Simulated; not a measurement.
**ZnSe (Stilleite, F-43m) under uniaxial strain along [001]**

Wanted: the shifts of the zone-centre modes of ZnSe (Stilleite, F-43m) with strain.

Program: an electronic-structure code. Level of theory: DFT LDA, scalar-relativistic, plane waves, PAW; PAW set soft_1. Results are calculated unless marked as measured.

### 1. Set-up

The structure is cubic, space group F-43m (No. 216). Conventional cell: a = 5.668 Å, b = 5.668 Å, c = 5.668 Å, α = 90.00°, β = 90.00°, γ = 90.00°. Nearest to Zn lie 4 Se at 2.45 Å. Nearest to Se lie 4 Zn at 2.45 Å. Farther neighbours and most contacts between anions are not listed.

### 2. Bringing the structure to rest

The cell and atoms are relaxed, since residual forces and stress would shift the frequencies.

Input file input.yaml:

```yaml
crystal:
  lattice:
    - [0.0, 2.8338, 2.8338]
    - [2.8338, 0.0, 2.8338]
    - [2.8338, 2.8338, 0.0]
  atoms:
    - { symbol: Zn, position: [0.0, 0.0, 0.0] }
    - { symbol: Se, position: [0.75, 0.75, 0.75] }
kpoints:
  mp_grid: { grid: [8, 8, 8] }
hamiltonian:
  xc: lda
  pseudopotentials: { kind: paw, paw: { folder: soft_1 }, xc_functional: pbe }
scf:
  occupations: { method: gaussian, width: 0.02 }
output:
  forces: true
  stress: true
  eigenvalues: true
relax:
  adjacent_minimum: "off"
  f_tol: 0.005
  max_steps: 80
  cell: { stress_tol: 0.05 }
```

The run is started by

```console
> dft run input.yaml --threads 4 --pin off --max-ram 10240MiB --backend cpu --events-out ev --progress --plain --runs-dir out
```

Numbers of over 12 decimals in the logs are rounded to 6 here.

The log of the run:

```text
Engine: dft, aarch64-unknown-linux-gnu
Pseudopotentials: kind: paw
Pseudopotential: Zn, paw, valence charge 12, recommended cutoff 420 eV (normal), soft_1/Zn.paw
Pseudopotential: Se, paw, valence charge 16, recommended cutoff 420 eV (normal), soft_1/Se.paw
Functional definition: SPW92
  exchange = slater_x
  correlation = pw_c
Crystal: 2 atoms, lattice volume = 45.513 Å³
Basis set: ecut = 420 eV, 893 PW (Γ)
Bands: 18, of which v1, the nominal top of the filled ones, is band 14 counted from 1 (13 counted from 0)
Symmetry: 24 space group operations
Space group: F-43m (ITA 216), of the structure as read, at distance tolerance 3.6e-5 Å
k-points: 29 of 512 (time reversal used)
Non-local potential: Zn, projectors of the file, l = 0: 2, l = 1: 2, l = 2: 3, l = 3: 1
Non-local potential: Se, projectors of the file, l = 0: 2, l = 1: 2, l = 2: 3, l = 3: 1
PAW form: soft (Blöchl's): semilocal exchange-correlation on the pseudo side does not see the compensation charge
PAW frozen core: Zn, regenerated for the run's functional, and the local potential with it (the file was generated under x = pbe(κ = 0.804, μ = 0.219515), c = pbe(β = 0.066725))
PAW frozen core: Se, regenerated for the run's functional, and the local potential with it (the file was generated under x = pbe(κ = 0.804, μ = 0.219515), c = pbe(β = 0.066725))
PAW one-centre angular grid: Zn, 590 points (default); XC on 64 Gauss nodes
PAW one-centre angular grid: Se, 590 points (default); XC on 64 Gauss nodes
Initial density: superposition of atomic densities (chi_scale 0.1, normalization cell, long waves kept (reshape's long-wave potential 0.00 eV rms))
Initial wavefunctions: pseudopotential atomic-orbital guess
Functional: x = slater, c = lda
SCF iter   1: F=—  HF=-8631.193117 eV  |F-HF|=—  |Δ(HF+E_count)|=         —  Δρ=5.91e-2  dr2=1.02e0  ethr=3.10e-3  ⟨swp⟩=6.0  Hψ=2823  notcnv=0
preconditioner: auto → none  [insulator: Δε(μ)=0.970 eV  Ē_g=12.766 eV  σ=0.020 eV  W_gap=1.00  n_scr=14 (ndim 8)  ℏωp=23.4 eV  f_vac=0.060  D(μ)=0.00/eV (n_scr^D=0)  ε∞_Penn≈4.3]
SCF iter   2: F=—  HF=-8630.931880 eV  |F-HF|=—  |Δ(HF+E_count)|=   2.61e-1  Δρ=2.61e-2  dr2=1.99e-1  ethr=3.10e-3  ⟨swp⟩=3.0  Hψ=1208  notcnv=0
SCF iter   3: F=—  HF=-8630.841630 eV  |F-HF|=—  |Δ(HF+E_count)|=   9.03e-2  Δρ=1.14e-2  dr2=3.08e-2  ethr=7.10e-4  ⟨swp⟩=2.1  Hψ=1096  notcnv=0
SCF iter   4: F=—  HF=-8630.833768 eV  |F-HF|=—  |Δ(HF+E_count)|=   7.86e-3  Δρ=2.82e-3  dr2=2.01e-3  ethr=1.10e-4  ⟨swp⟩=2.1  Hψ=1107  notcnv=0
SCF iter   5: F=—  HF=-8630.833979 eV  |F-HF|=—  |Δ(HF+E_count)|=   2.11e-4  Δρ=1.07e-3  dr2=3.38e-4  ethr=7.16e-6  ⟨swp⟩=2.0  Hψ=899  notcnv=0
SCF iter   6: F=—  HF=-8630.834059 eV  |F-HF|=—  |Δ(HF+E_count)|=   7.99e-5  Δρ=5.72e-5  dr2=1.14e-6  ethr=1.21e-6  ⟨swp⟩=2.4  Hψ=928  notcnv=0
SCF iter   7: F=—  HF=-8630.834059 eV  |F-HF|=—  |Δ(HF+E_count)|=   2.06e-7  Δρ=1.94e-5  dr2=1.51e-7  ethr=3.57e-10  ⟨swp⟩=6.7  Hψ=2964  notcnv=0
SCF iter   8: F=-8630.834059 eV  HF=-8630.834059 eV  |F-HF|=6.50e-9  |Δ(HF+E_count)|=   5.63e-8  Δρ=6.50e-6  dr2=9.93e-9  ethr=3.57e-10  ⟨swp⟩=4.5  Hψ=1749  notcnv=0
SCF 1 converged in 8 iterations: F = -8630.834059 eV  dr2 = 9.93e-9
  greatest PAW one-centre occupation: 1.000 electrons in one spin orbital (limit 2), on the Se atom at site 1 (counted from 0), in its partial waves of l = 2
relax step   1: F+E_penalty+E_count = -8630.83405861 eV  Δ(F+E_penalty+E_count) = +0.000e0 eV  max|allowed force component| = 1.272e-16 eV/Å  Δτ_max = 0.0000 Å  P = -3.400 GPa  Ω = 45.513 Å³  (8 SCF iters, dr2 threshold 1.00e-7 eV, accepted)
Crystal: 2 atoms, lattice volume = 43.679 Å³
Basis set: ecut = 420 eV, 869 PW (Γ)
Initial density: handed on by an earlier stage of this run
Initial wavefunctions: those handed on with the density
iter 1 solved again at ethr=3.73e-6 eV; its pass at ethr=3.10e-3 eV (dr2=1.04e-3 eV) is discarded
SCF iter   1: F=—  HF=-8630.859866 eV  |F-HF|=—  |Δ(HF+E_count)|=         —  Δρ=1.41e-3  dr2=1.03e-3  ethr=3.73e-6  ⟨swp⟩=2.7  Hψ=3471  notcnv=0
preconditioner: auto → none  [insulator: Δε(μ)=1.195 eV  Ē_g=12.093 eV  σ=0.020 eV  W_gap=1.00  n_scr=14 (ndim 8)  ℏωp=23.8 eV  f_vac=0.088  D(μ)=0.00/eV (n_scr^D=0)  ε∞_Penn≈4.9]
SCF iter   2: F=—  HF=-8630.859547 eV  |F-HF|=—  |Δ(HF+E_count)|=   3.19e-4  Δρ=7.16e-4  dr2=1.56e-4  ethr=3.67e-6  ⟨swp⟩=2.9  Hψ=862  notcnv=0
SCF iter   3: F=—  HF=-8630.859529 eV  |F-HF|=—  |Δ(HF+E_count)|=   1.81e-5  Δρ=5.16e-4  dr2=7.28e-5  ethr=5.59e-7  ⟨swp⟩=2.0  Hψ=756  notcnv=0
SCF iter   4: F=—  HF=-8630.859497 eV  |F-HF|=—  |Δ(HF+E_count)|=   3.15e-5  Δρ=8.28e-5  dr2=1.45e-6  ethr=2.60e-7  ⟨swp⟩=2.0  Hψ=754  notcnv=0
SCF iter   5: F=-8630.859497 eV  HF=-8630.859497 eV  |F-HF|=8.75e-9  |Δ(HF+E_count)|=   4.70e-8  Δρ=1.05e-5  dr2=3.86e-8  ethr=7.14e-10  ⟨swp⟩=6.1  Hψ=2492  notcnv=0
SCF 2 converged in 5 iterations: F = -8630.859497 eV  dr2 = 3.86e-8
relax step   2: F+E_penalty+E_count = -8630.85949722 eV  Δ(F+E_penalty+E_count) = -2.544e-2 eV  max|allowed force component| = 4.452e-17 eV/Å  Δτ_max = 0.0000 Å  P = -0.866 GPa  Ω = 43.679 Å³  energy of the carried Pulay correction = +4.408e-4 eV  (5 SCF iters, dr2 threshold 2.00e-7 eV, accepted)
Crystal: 2 atoms, lattice volume = 43.085 Å³
iter 1 solved again at ethr=5.19e-7 eV; its pass at ethr=3.10e-3 eV (dr2=1.45e-4 eV) is discarded
SCF iter   1: F=—  HF=-8630.861142 eV  |F-HF|=—  |Δ(HF+E_count)|=         —  Δρ=4.84e-4  dr2=1.14e-4  ethr=5.19e-7  ⟨swp⟩=3.4  Hψ=3406  notcnv=0
preconditioner: auto → none  [insulator: Δε(μ)=1.252 eV  Ē_g=12.155 eV  σ=0.020 eV  W_gap=1.00  n_scr=14 (ndim 8)  ℏωp=24.0 eV  f_vac=0.088  D(μ)=0.00/eV (n_scr^D=0)  ε∞_Penn≈4.9]
SCF iter   2: F=—  HF=-8630.861107 eV  |F-HF|=—  |Δ(HF+E_count)|=   3.46e-5  Δρ=2.38e-4  dr2=1.81e-5  ethr=4.09e-7  ⟨swp⟩=1.5  Hψ=649  notcnv=0
SCF iter   3: F=—  HF=-8630.861105 eV  |F-HF|=—  |Δ(HF+E_count)|=   2.39e-6  Δρ=1.59e-4  dr2=6.42e-6  ethr=6.46e-8  ⟨swp⟩=2.0  Hψ=769  notcnv=0
SCF iter   4: F=-8630.861102 eV  HF=-8630.861102 eV  |F-HF|=4.75e-8  |Δ(HF+E_count)|=   2.82e-6  Δρ=2.65e-5  dr2=1.59e-7  ethr=7.14e-10  ⟨swp⟩=4.3  Hψ=2694  notcnv=0
SCF 3 converged in 4 iterations: F = -8630.861102 eV  dr2 = 1.59e-7
relax step   3: F+E_penalty+E_count = -8630.86110187 eV  Δ(F+E_penalty+E_count) = -1.605e-3 eV  max|allowed force component| = 2.978e-17 eV/Å  Δτ_max = 0.0000 Å  P = +0.091 GPa  Ω = 43.085 Å³  energy of the carried Pulay correction = +5.874e-4 eV  (4 SCF iters, dr2 threshold 2.00e-7 eV, accepted)
[...]
relax step   4: F+E_penalty+E_count = -8630.86110361 eV  Δ(F+E_penalty+E_count) = -1.738e-6 eV  max|allowed force component| = 3.730e-17 eV/Å  Δτ_max = 0.0000 Å  P = -0.002 GPa  Ω = 43.141 Å³  energy of the carried Pulay correction = +5.735e-4 eV  (4 SCF iters, dr2 threshold 2.07e-8 eV, accepted)
Initial wavefunctions: pseudopotential atomic-orbital guess (no wavefunctions were taken with the density)
iter 1 solved again at ethr=1.11e-7 eV; its pass at ethr=3.10e-3 eV (dr2=3.11e-5 eV) is discarded
SCF iter   1: F=—  HF=-8630.860506 eV  |F-HF|=—  |Δ(HF+E_count)|=         —  Δρ=9.13e-5  dr2=1.14e-6  ethr=1.11e-7  ⟨swp⟩=3.4  Hψ=4457  notcnv=0
preconditioner: auto → none  [insulator: Δε(μ)=1.247 eV  Ē_g=12.143 eV  σ=0.020 eV  W_gap=1.00  n_scr=14 (ndim 8)  ℏωp=24.0 eV  f_vac=0.093  D(μ)=0.00/eV (n_scr^D=0)  ε∞_Penn≈4.9]
SCF iter   2: F=—  HF=-8630.860506 eV  |F-HF|=—  |Δ(HF+E_count)|=   5.16e-7  Δρ=1.08e-4  dr2=2.16e-6  ethr=4.08e-9  ⟨swp⟩=2.0  Hψ=913  notcnv=0
SCF iter   3: F=—  HF=-8630.860506 eV  |F-HF|=—  |Δ(HF+E_count)|=   7.07e-7  Δρ=8.26e-5  dr2=1.73e-6  ethr=4.08e-9  ⟨swp⟩=2.0  Hψ=756  notcnv=0
SCF iter   4: F=—  HF=-8630.860505 eV  |F-HF|=—  |Δ(HF+E_count)|=   8.98e-7  Δρ=5.17e-6  dr2=5.97e-9  ethr=4.08e-9  ⟨swp⟩=2.0  Hψ=754  notcnv=0
SCF iter   5: F=—  HF=-8630.860505 eV  |F-HF|=—  |Δ(HF+E_count)|=  9.48e-10  Δρ=1.27e-6  dr2=3.00e-10  ethr=2.13e-11  ⟨swp⟩=2.1  Hψ=777  notcnv=0
SCF iter   6: F=-8630.860505 eV  HF=-8630.860505 eV  |F-HF|=1.82e-12  |Δ(HF+E_count)|=  4.00e-11  Δρ=1.35e-7  dr2=3.17e-12  ethr=1.00e-12  ⟨swp⟩=4.7  Hψ=2725  notcnv=0
SCF 5 converged in 6 iterations: F = -8630.860505 eV  dr2 = 3.17e-12
relax step   5: F+E_penalty+E_count = -8630.86050545 eV  Δ(F+E_penalty+E_count) = +5.982e-4 eV  max|allowed force component| = 4.799e-17 eV/Å  Δτ_max = 0.0000 Å  P = -0.001 GPa  Ω = 43.141 Å³  stress off target by 1.32e-3 GPa  SCF on the basis re-selected at this cell (its energy is not comparable with the rows above)  (6 SCF iters)
basis re-selected at this cell: Δ(F+E_penalty+E_count) = +5.982e-4 eV, ΔP = +0.000 GPa vs the last step (what re-selecting the basis moved, of the pressure what is left beyond the Pulay correction that the steps carried, after the strain that the cell walked since its last selection, with what the two solves' SCF thresholds leave and, on support functions, any second-order correction that the steps lacked; it is no m [...]
SCF converged after 6 iterations
Free energy (F): -8630.860505 eV
Harris-Foulkes:  -8630.860505 eV  (|F-HF|=1.82e-12)
Internal energy: -8630.860505 eV  (E = F + TS)
E sigma→0 (E₀):  -8630.860505 eV
Fermi energy:    7.581289 eV
--- Per-component energies (eV) ---
  E_band       = -384.550066
  E_kinetic    = 260.690699
  E_local      = -4768.654483  (includes V_loc(G=0)·N_el)
  E_nonlocal   = 471.746360
  E_hartree    = 2205.772135
  E_xc         = -163.143351
  E_vxc        = -143.022940  (∫ρ·V_xc dr)
  E_paw        = -3871.107932  (= ΣΔE_a)
  E_vpaw       = -616.853433  (= ΣTr[D̂ρ^β])
  E_aug_tail   = -0.000619  (compensation charges beyond the density's cutoff)
  E_ewald      = -2769.937818
  E_core_change = 3.774503  (= ΣΔE_core)
  E_smearing   = -0.000000  (= −TS)
  E_closure    = -0.000000  (closes the sum)
  Σ components = -8630.860505   (vs F -8630.860505, Δ=0.00e0)
--- Forces (eV/Å), atoms counted from 1 ---
  atom   1  Zn    -0.00000000     0.00000000     0.00000000
  atom   2  Se     0.00000000     0.00000000    -0.00000000
  max |Σ_I F_I| component: 8.90e-17 eV/Å
--- Stress (GPa, compression-positive) ---
       -0.001325       0.000000       0.000000
        0.000000      -0.001325       0.000000
        0.000000       0.000000      -0.001325
  P = ⅓ Tr σ = -0.0013 GPa (-0.013 kbar)
--- Band table (eV; the first three rows and the last of 29) ---
  k-point 0: bands = [... 10 lower, 0.5018, 6.9580, 6.9580, 6.9580, 8.2043, 12.6540, 12.6540, 12.6540]
  k-point 1: bands = [... 10 lower, 0.5000, 5.5432, 6.7882, 6.7882, 9.2300, 12.6069, 12.9272, 12.9272]
  k-point 2: bands = [... 10 lower, 0.5015, 3.7030, 6.4295, 6.4295, 9.6493, 13.3241, 13.3241, 13.5120]
  k-point 28: bands = [... 10 lower, 0.8476, 1.9407, 3.9332, 4.0000, 12.3062, 12.6439, 13.8860, 14.5191]
--- Relaxed structure (4 steps of the walk, 4 accepted, 1 SCFs on fresh bases) ---
  F+E_penalty+E_count = -8630.86050545 eV   max|allowed force component| = 4.799e-17 eV/Å   (the final SCF, on the basis selected at the relaxed cell)
  cell:  # Å, volume = 43.1406 Å³
    - [0, 2.783675, 2.783675]
    - [2.783675, 0, 2.783675]
    - [2.783675, 2.783675, 0]
  atoms:
    - { symbol: Zn, position: [0, 0, 0] }
    - { symbol: Se, position: [0.75, 0.75, 0.75] }
```

It took 4.5 s on 4 threads of Arm Neoverse V1, shared host; peak memory 0.35 GiB; 16 s of CPU time.

Relaxation path:

```tsv
step	energy less that of the first step (eV)	largest force component (eV/Å)	pressure (GPa)	volume (Å³)
1	0.0000	0.0000	-3.40	45.51
2	-0.0254	0.0000	-0.87	43.68
3	-0.0270	0.0000	0.09	43.08
4	-0.0270	0.0000	0.00	43.14
5*	-0.0264	0.0000	0.00	43.14
```

Relaxation steps marked * repeat the geometry before them on a plane-wave basis chosen anew for their cell, so energy and pressure can jump there.

Forces are held to the 24 operations that the run works with; a distortion that breaks them can't arise in this run.

```tsv
conventional cell, symmetrised	before	after	change
a (Å)	5.668	5.567	-1.8 %
b (Å)	5.668	5.567	-1.8 %
c (Å)	5.668	5.567	-1.8 %
volume (Å³/atom)	22.76	21.57	-5.2 %
```

The relaxed structure:

```cif
data_structure
_symmetry_space_group_name_H-M 'P 1'
_symmetry_Int_Tables_number 1
_cell_length_a 3.9367
_cell_length_b 3.9367
_cell_length_c 3.9367
_cell_angle_alpha 60.000
_cell_angle_beta 60.000
_cell_angle_gamma 60.000
_cell_volume 43.14
loop_
_atom_site_label
_atom_site_type_symbol
_atom_site_fract_x
_atom_site_fract_y
_atom_site_fract_z
_atom_site_occupancy
Zn1 Zn 0.00000 0.00000 0.00000 1
Se2 Se 0.75000 0.75000 0.75000 1
```

This step gave:

* pressure: -0.001325 GPa
* gap on the k-mesh: 1.246 eV
* volume per atom: 21.57 Å³

In this step the volume went from 22.76 to 21.57 Å³/atom.

### 3. Tight relaxation

A first tight relaxation and response on 8×8×8 k points, not shown, drew a warning on the mesh, so the tight relaxation is repeated on 12×12×12 points.

input.yaml, the sections that differ from step 2:

```yaml
crystal:
  lattice:
    - [0.0, 2.7836754256, 2.7836754256]
    - [2.7836754256, 0.0, 2.7836754256]
    - [2.7836754256, 2.7836754256, 0.0]
  atoms:
    - { symbol: Zn, position: [0.0, 0.0, 0.0] }
    - { symbol: Se, position: [0.75, 0.75, 0.75] }
kpoints:
  mp_grid: { grid: [12, 12, 12] }
scf:
  occupations: { method: fixed }
relax:
  adjacent_minimum: "off"
  f_tol: 0.001
  max_steps: 60
  cell: { stress_tol: 0.01 }
# hamiltonian, output: as in step 2
```

The log of the run:

```text
[...]
Crystal: 2 atoms, lattice volume = 43.141 Å³
Basis set: ecut = 420 eV, 869 PW (Γ)
Bands: 18, of which v1, the nominal top of the filled ones, is band 14 counted from 1 (13 counted from 0)
Symmetry: 24 space group operations
[...]
k-points: 72 of 1728 (time reversal used)
[...]
k-point 71: bands = [... 10 lower, 0.8476, 1.9404, 3.9327, 3.9994, 12.3058, 12.6434, 13.8858, 14.5188]
--- Relaxed structure (1 steps of the walk, 1 accepted, 1 SCFs on fresh bases) ---
[...]
cell:  # Å, volume = 43.1406 Å³
    - [0.0, 2.7836754256, 2.7836754256]
    - [2.7836754256, 0.0, 2.7836754256]
    - [2.7836754256, 2.7836754256, 0.0]
  atoms:
    - { symbol: Zn, position: [0.0, 0.0, 0.0] }
    - { symbol: Se, position: [0.750000, 0.750000, 0.750000] }
[key lines of the parts left out:]
SCF converged after 6 iterations
Free energy (F): -8630.861497 eV
Fermi energy:    6.957139 eV
P = ⅓ Tr σ = -0.0024 GPa (-0.024 kbar)
```

It took 4.5 s on 4 threads; peak memory 0.39 GiB.

Little changed from the start: no atom moved by 0.005 Å and no cell edge by 0.1 %.

This step gave:

| Property | Result |
| --- | --- |
| pressure | -0.002380 GPa |
| gap on the k-mesh | 1.247 eV |

The forces vanish by symmetry and the pressure is -0.002 GPa, within the tolerances set. The cell now holds 21.57 Å³/atom.

[end of part 1 of 3]

[Logs are printed without paths, hosts, clocks, repeated set-up lines and the standing remarks that a program may print on its own settings, such as how far it seeks lower states.]

[Hosts, paths, dates, database ids (printed as entryN), source tags and the programs' standing remarks are cut or masked in the printed files.]
